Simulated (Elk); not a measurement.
# RbBr (Fm-3m): optical spectra by all-electron TDDFT kernels and BSE, part 2 of 2

Wanted: ε₂ and ε(0) of RbBr (Fm-3m) at five levels, with cost.

Elk 11.2.3 (patched build); PBE with a scissors shift, linear response and BSE, all-electron APW+lo. Known limits of the many-body steps: not at the basis limit; bindings not settled in the k mesh.

So far. Step 8 (Adiabatic LDA kernel): ε(0) = 2.20, tallest peak 3.29 at 12.38 eV. Step 10 (BSE): ε(0) = 1.84, tallest peak 4.06 at 7.11 eV; lowest state 5.787 eV.

The database entry behind the starting cell differs from later determinations by our own check (about 0.5 % short), so it need not match the best structure at ambient conditions.

**11. BSE, triplet (no exchange term)**

Level of this step: Bethe-Salpeter equation on PBE with a scissors shift, all-electron APW+lo (Elk).

elk.in

```
tasks
  185
  186
  187

xctype
  20

rgkmax
  8.5

gmaxvr
  18.0

lmaxapw
  10

lmaxo
  8

nxlo
  2

lorbcnd
  .true.

autolinengy
  .true.

tshift
  .false.

ngridk
  4 4 4

vkloff
  0.05 0.15 0.25

nempty
  10

swidth
  0.00551

scissor
  0.09235

gmaxrf
  2.5

wplot
  317 100 0
  0.0 0.5837

optcomp
  1 1
  2 2
  3 3

nvbse
  3

ncbse
  3

hxbse
  .false.

sppath
  './'

avec
  0.0000000000 6.4760914291 6.4760914291
  6.4760914291 0.0000000000 6.4760914291
  6.4760914291 6.4760914291 -0.0000000000

atoms
  2
  'Rb.in'
  1
  0.0000000000 0.0000000000 0.0000000000
  'Br.in'
  1
  0.5000000000 0.5000000000 0.5000000000
```

Launch:

```console
OMP_NUM_THREADS=4 elk > log
```

Numbers of over 12 decimals in the logs are rounded to 6 here.

What it wrote:

```text
┌─────────────────────────────────┐
│ Elk code version 11.2.3 started │
└─────────────────────────────────┘

Info(readinput): the functional depends on the density's gradient
 muffin-tin radial points multiplied by    2.00000
 (not where nrmtscf is given)

┌────────────────────┐
│ Current task : 185 │
└────────────────────┘

Info(writehmlbse): setting up BSE Hamiltonian matrix
Info(hmldbse): 1 of 64 k-points
Info(hmldbse): 2 of 64 k-points
[... further progress lines ...]

Info(writehmlbse): BSE Hamiltonian matrix written to HMLBSE.OUT

┌────────────────────┐
│ Current task : 186 │
└────────────────────┘
Info(writeevbse): diagonalising the BSE Hamiltonian matrix

Info(writeevbse):
 BSE eigenvectors and eigenvalues written to EVBSE.OUT
 BSE eigenvalues written to EIGVAL_BSE.OUT

┌────────────────────┐
│ Current task : 187 │
└────────────────────┘

Info(dielectric_bse):
 dielectric tensor written to EPSILON_BSE_ij.OUT
 for components
  i = 1, j = 1
  i = 2, j = 2
  i = 3, j = 3

┌──────────────────┐
│ Elk code stopped │
└──────────────────┘
```

Elapsed: 51 s, on 4 threads of Arm Neoverse V1, shared host; peak memory 0.2 GiB; 3.4 min of CPU time.

The lowest triplet lies at 5.712 eV; without spin-orbit coupling triplets are dark, so no spectrum is read.

**12. BSE, no direct term**

Edit elk.in of step 11 so:

```diff
@@ -65,3 +65,3 @@
 
-hxbse
+hdbse
   .false.
```

Launch:

```console
OMP_NUM_THREADS=4 elk > log
```

What it wrote:

```text
┌─────────────────────────────────┐
│ Elk code version 11.2.3 started │
└─────────────────────────────────┘

Info(readinput): the functional depends on the density's gradient
 muffin-tin radial points multiplied by    2.00000
 (not where nrmtscf is given)

┌────────────────────┐
│ Current task : 185 │
└────────────────────┘

Info(writehmlbse): setting up BSE Hamiltonian matrix
Info(hmlxbse): 1 of 64 k-points
Info(hmlxbse): 2 of 64 k-points
[... further progress lines ...]

Info(writehmlbse): BSE Hamiltonian matrix written to HMLBSE.OUT

┌────────────────────┐
│ Current task : 186 │
└────────────────────┘
Info(writeevbse): diagonalising the BSE Hamiltonian matrix

Info(writeevbse):
 BSE eigenvectors and eigenvalues written to EVBSE.OUT
 BSE eigenvalues written to EIGVAL_BSE.OUT

┌────────────────────┐
│ Current task : 187 │
└────────────────────┘

Info(dielectric_bse):
 dielectric tensor written to EPSILON_BSE_ij.OUT
 for components
  i = 1, j = 1
  i = 2, j = 2
  i = 3, j = 3

┌──────────────────┐
│ Elk code stopped │
└──────────────────┘
```

Run time: 12 s. Hardware: 4 threads; peak memory 0.21 GiB.

ε(0) = 1.62, tallest peak 3.18 at 9.92 eV; lowest state 6.972 eV.

**13. BSE, fewer transitions**

Edit elk.in of step 12 so:

```diff
@@ -60,9 +60,6 @@
 nvbse
-  3
+  2
 
 ncbse
-  3
-
-hdbse
-  .false.
+  2
```

Launch:

```console
OMP_NUM_THREADS=4 elk > log
```

What it wrote:

```text
┌─────────────────────────────────┐
│ Elk code version 11.2.3 started │
└─────────────────────────────────┘

Info(readinput): the functional depends on the density's gradient
 muffin-tin radial points multiplied by    2.00000
 (not where nrmtscf is given)

┌────────────────────┐
│ Current task : 185 │
└────────────────────┘

Info(writehmlbse): setting up BSE Hamiltonian matrix
Info(hmlxbse): 1 of 64 k-points
Info(hmlxbse): 2 of 64 k-points
[... further progress lines ...]

Info(writehmlbse): BSE Hamiltonian matrix written to HMLBSE.OUT

┌────────────────────┐
│ Current task : 186 │
└────────────────────┘
Info(writeevbse): diagonalising the BSE Hamiltonian matrix

Info(writeevbse):
 BSE eigenvectors and eigenvalues written to EVBSE.OUT
 BSE eigenvalues written to EIGVAL_BSE.OUT

┌────────────────────┐
│ Current task : 187 │
└────────────────────┘

Info(dielectric_bse):
 dielectric tensor written to EPSILON_BSE_ij.OUT
 for components
  i = 1, j = 1
  i = 2, j = 2
  i = 3, j = 3

┌──────────────────┐
│ Elk code stopped │
└──────────────────┘
```

It took 40 s on 4 threads; peak memory 0.19 GiB; 2.9 min of CPU time.

ε(0) = 1.56, tallest peak 4.70 at 6.66 eV; lowest state 5.873 eV.

**14. BSE, beyond Tamm-Dancoff**

Edit elk.in of step 13 so:

```diff
@@ -60,6 +60,9 @@
 nvbse
-  2
+  3
 
 ncbse
-  2
+  3
+
+bsefull
+  .true.
```

Launch:

```console
OMP_NUM_THREADS=4 elk > log
```

What it wrote:

```text
┌─────────────────────────────────┐
│ Elk code version 11.2.3 started │
└─────────────────────────────────┘

Info(readinput): the functional depends on the density's gradient
 muffin-tin radial points multiplied by    2.00000
 (not where nrmtscf is given)

┌────────────────────┐
│ Current task : 185 │
└────────────────────┘

Info(writehmlbse): setting up BSE Hamiltonian matrix
Info(hmlxbse): 1 of 64 k-points
Info(hmlxbse): 2 of 64 k-points
[... further progress lines ...]

Info(writehmlbse): BSE Hamiltonian matrix written to HMLBSE.OUT

┌────────────────────┐
│ Current task : 186 │
└────────────────────┘
Info(writeevbse): diagonalising the BSE Hamiltonian matrix

Info(writeevbse):
 BSE eigenvectors and eigenvalues written to EVBSE.OUT
 BSE eigenvalues written to EIGVAL_BSE.OUT

┌────────────────────┐
│ Current task : 187 │
└────────────────────┘

Info(dielectric_bse):
 dielectric tensor written to EPSILON_BSE_ij.OUT
 for components
  i = 1, j = 1
  i = 2, j = 2
  i = 3, j = 3

┌──────────────────┐
│ Elk code stopped │
└──────────────────┘
```

Run time: 1.8 min. Hardware: 4 threads; peak memory 0.23 GiB.

ε(0) = 1.84, tallest peak 4.08 at 7.06 eV; lowest state 5.786 eV.

**15. BSE, another G cutoff than the screening file's**

Edit elk.in of step 14 so:

```diff
@@ -48,3 +48,3 @@
 gmaxrf
-  2.5
+  3.5
 
@@ -64,5 +64,2 @@
   3
-
-bsefull
-  .true.
```

Launch:

```console
OMP_NUM_THREADS=4 elk > log
```

What it wrote:

```text
┌─────────────────────────────────┐
│ Elk code version 11.2.3 started │
└─────────────────────────────────┘

Info(readinput): the functional depends on the density's gradient
 muffin-tin radial points multiplied by    2.00000
 (not where nrmtscf is given)

┌────────────────────┐
│ Current task : 185 │
└────────────────────┘

Info(writehmlbse): setting up BSE Hamiltonian matrix
Info(hmlxbse): 1 of 64 k-points
Info(hmlxbse): 2 of 64 k-points
[... further progress lines ...]

Error(getcfgq): the file is not of this copy's label : EPSINV.OUT
 make it anew with this program
```

Run time: 12 s. Hardware: 4 threads; peak memory 0.21 GiB.

The run stopped with an error after 12 s.

The program's words: Error(getcfgq): the file is not of this copy's label : EPSINV.OUT make it anew with this program

The fault put into this input: another G cutoff than the screening file's.

**16. The spectra together**

All on the shifted 4×4×4 mesh, broadened by 0.15 eV. Times are wall times on 4 threads of Arm Neoverse V1, shared host, good to a factor of about two. BSE times leave out the screening step.

| level | ε(0) | tallest peak (eV) | height | lowest state (eV) | binding (eV) | time |
| --- | --- | --- | --- | --- | --- | --- |
| independent particles | 2.41 | 11.62 | 4.01 | - | - | 2 s |
| RPA with local fields | 2.11 | 12.43 | 2.85 | - | - | 7.6 s |
| bootstrap kernel | 2.48 | 7.97 | 4.62 | - | - | 7.8 s |
| adiabatic LDA kernel | 2.20 | 12.38 | 3.29 | - | - | 11 s |
| BSE | 1.84 | 7.11 | 4.06 | 5.787 | 1.180 | 60 s |
| BSE, triplet (no exchange term) | - | - | - | 5.712 | 1.254 | 51 s |
| BSE, no direct term | 1.62 | 9.92 | 3.18 | 6.972 | -0.005 | 12 s |
| BSE, fewer transitions | 1.56 | 6.66 | 4.70 | 5.873 | 1.094 | 40 s |
| BSE, beyond Tamm-Dancoff | 1.84 | 7.06 | 4.08 | 5.786 | 1.180 | 1.8 min |

**17. Outcome**

```
PBE gap               : 4.37 eV
TB09 gap              : 6.88 eV (loop not fully converged; the shift rests on it)
lowest exciton, BSE   : 5.79 eV (not settled in the k mesh)
kernel nearest to BSE : bootstrap kernel
```

What this shows: Judged by the weight under ε₂ up to 1 eV above the direct gap, bootstrap kernel comes nearest to BSE (36 % of it); the others hold 12 % (independent particles), 11 % (adiabatic LDA kernel) and 10 % (RPA with local fields). BSE puts the lowest exciton at 5.79 eV, 1.18 eV under the least direct gap on this mesh; one mesh cell's Coulomb term is 1.12 eV, so the binding is not shown settled. Local fields lower ε(0) from 2.41 to 2.11. BSE gives 1.84 from its narrow window of bands, against 1.62 without the direct term. No kernel puts its tallest peak under the direct gap; smaller peaks under it are not judged by this test. The variant «triplet (no exchange term)» moves the lowest state by −0.074 eV. The variant «no direct term» moves the lowest state by +1.185 eV. The variant «fewer transitions» moves the lowest state by +0.086 eV. The variant «beyond Tamm-Dancoff» moves the lowest state by under 1 meV. The mesh is coarse, so peak shapes are jagged and only trends between levels carry over. The shifted mesh breaks the symmetry, so axes that should agree can differ.

[Paths, hosts, dates, memory and timing lines, banners, echoed tables and standing remarks are left out of the program output.]

[Logs are printed without paths, hosts, clocks, repeated set-up lines and the standing remarks that a program may print on its own settings, such as how far it seeks lower states.]

[Runs of the session that timed out or met a known fault of the program may be left out.]

[Hosts, paths, dates, database ids (printed as entryN), source tags and the programs' standing remarks are cut or masked in the printed files.]
